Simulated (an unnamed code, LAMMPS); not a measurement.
# Settings and their price: amorphous Si (101 atoms)

Density of this cell: 2.34 g/cm³. The cell holds 101 atoms: 101 Si. Its edges and angles: a = 12.624 Å, b = 12.624 Å, c = 12.624 Å, α = 90.0°, β = 90.0°, γ = 90.0°. 101 atoms (101 Si) placed at random at 2.34 g/cm³, melted at 2500 K for 10 ps at fixed volume with the modified Tersoff potential (Kumagai, Izumi, Hara and Sakai, Comput. Mater. Sci. 39, 457 (2007)). Quenched from 2500 K to 300 K at 20 K/ps and fixed volume, held 5 ps.

Geometry: as built.

Reference run: Kohn-Sham DFT, PBE, PAW (set soft_2), plane waves (unnamed code), cutoff 420 eV, Γ point, fermi-dirac smearing of 0.025 eV.

| Quantity | Value |
| --- | --- |
| r.m.s. force component | 0.5093 eV/Å |
| pressure | 1.003 GPa |
| spacing of highest filled and lowest empty level | 0.0277 eV |
| SCF cycles | 9 |
| time | 13 s on 4 threads of Intel Xeon Platinum 8559C (Emerald Rapids), shared host |

Q: Estimate how much each variant changes the results, and its time and memory.
- support functions low
- cutoff 500 eV
- cutoff 600 eV
- functional PBEsol
- support functions high
- own harder PAW set (460 eV)
- k-mesh 2×2×2
- magnetization.spin_polarized = true and starting moments = "other"

Each row is set against the plane-wave reference (Kohn-Sham DFT, PBE, PAW (set soft_2), plane waves; r.m.s. force component 0.509 eV/Å). Energies are set beside the reference only for runs with its functional, potentials and electron count. The program adds a Pulay correction for the finite basis to its stress, so pressure follows the cutoff otherwise than in a code without one. Times are for 4 threads of Intel Xeon Platinum 8559C (Emerald Rapids), shared host. The reference's time includes grids, which some other runs skip.

| run | Δ force, r.m.s. (meV/Å) | share of r.m.s. force (%) | Δ energy (meV/atom) | Δ pressure (GPa) | cycles | time | host memory (GiB) |
| --- | --- | --- | --- | --- | --- | --- | --- |
| reference | - | - | - | - | 9 | 13 s | 2.2 |
| support functions low | 0.306 | 0.0601 | -0.262 | 0.0069 | 10 | 49 s | 2.3 |
| cutoff 500 eV | 0.062 | 0.0122 | -0.163 | -4.0e-4 | 9 | 14 s | 2.6 |
| cutoff 600 eV | 0.068 | 0.0133 | -0.223 | -0.0011 | 9 | 19 s | 3.3 |
| functional PBEsol | 18.4 | 3.60 | - | -1.90 | 10 | 12 s | 2.1 |
| support functions high | 0.084 | 0.0165 | -0.286 | -0.0023 | 15 | 2.3 min | 4.1 |
| own harder PAW set (460 eV) | 1.01 | 0.198 | - | 0.0052 | 13 | 15 s | 2.3 |
| k-mesh 2×2×2 | 90.2 | 17.7 | 13.9 | 0.168 | 10 | 2 min | 5.8 |
| magnetization.spin_polarized = true and starting moments = "other" | 2.94 | 0.577 | -0.0115 | 1.0e-4 | 28 | 53 s | 4.2 |

Among the changes of functional, dispersion, potentials or spin set against this reference that can be judged, functional PBEsol moves the forces most, by 18 meV/Å r.m.s. (3.6 %). Left aside, for changing more than the model or being in doubt: magnetization.spin_polarized = true and starting moments = "other" (2.9 meV/Å). Among numerical settings the force difference runs from 0.062 meV/Å (cutoff 500 eV) to 90 meV/Å (k-mesh 2×2×2). The tighter setting k-mesh 2×2×2 moves forces by 18 %, so the reference isn't converged in that respect. At 101 atoms the fastest of the runs at a preset level, support functions low, takes roughly 3.7 times the time of plane waves (whose run also made extra analyses, so the like-for-like ratio is larger), in 10 SCF cycles against 9. Differences between support functions and plane waves include what basis error the plane-wave run still has. 

[Hosts, paths, dates, database ids (printed as entryN), source tags and the programs' standing remarks are cut or masked in the printed files.]
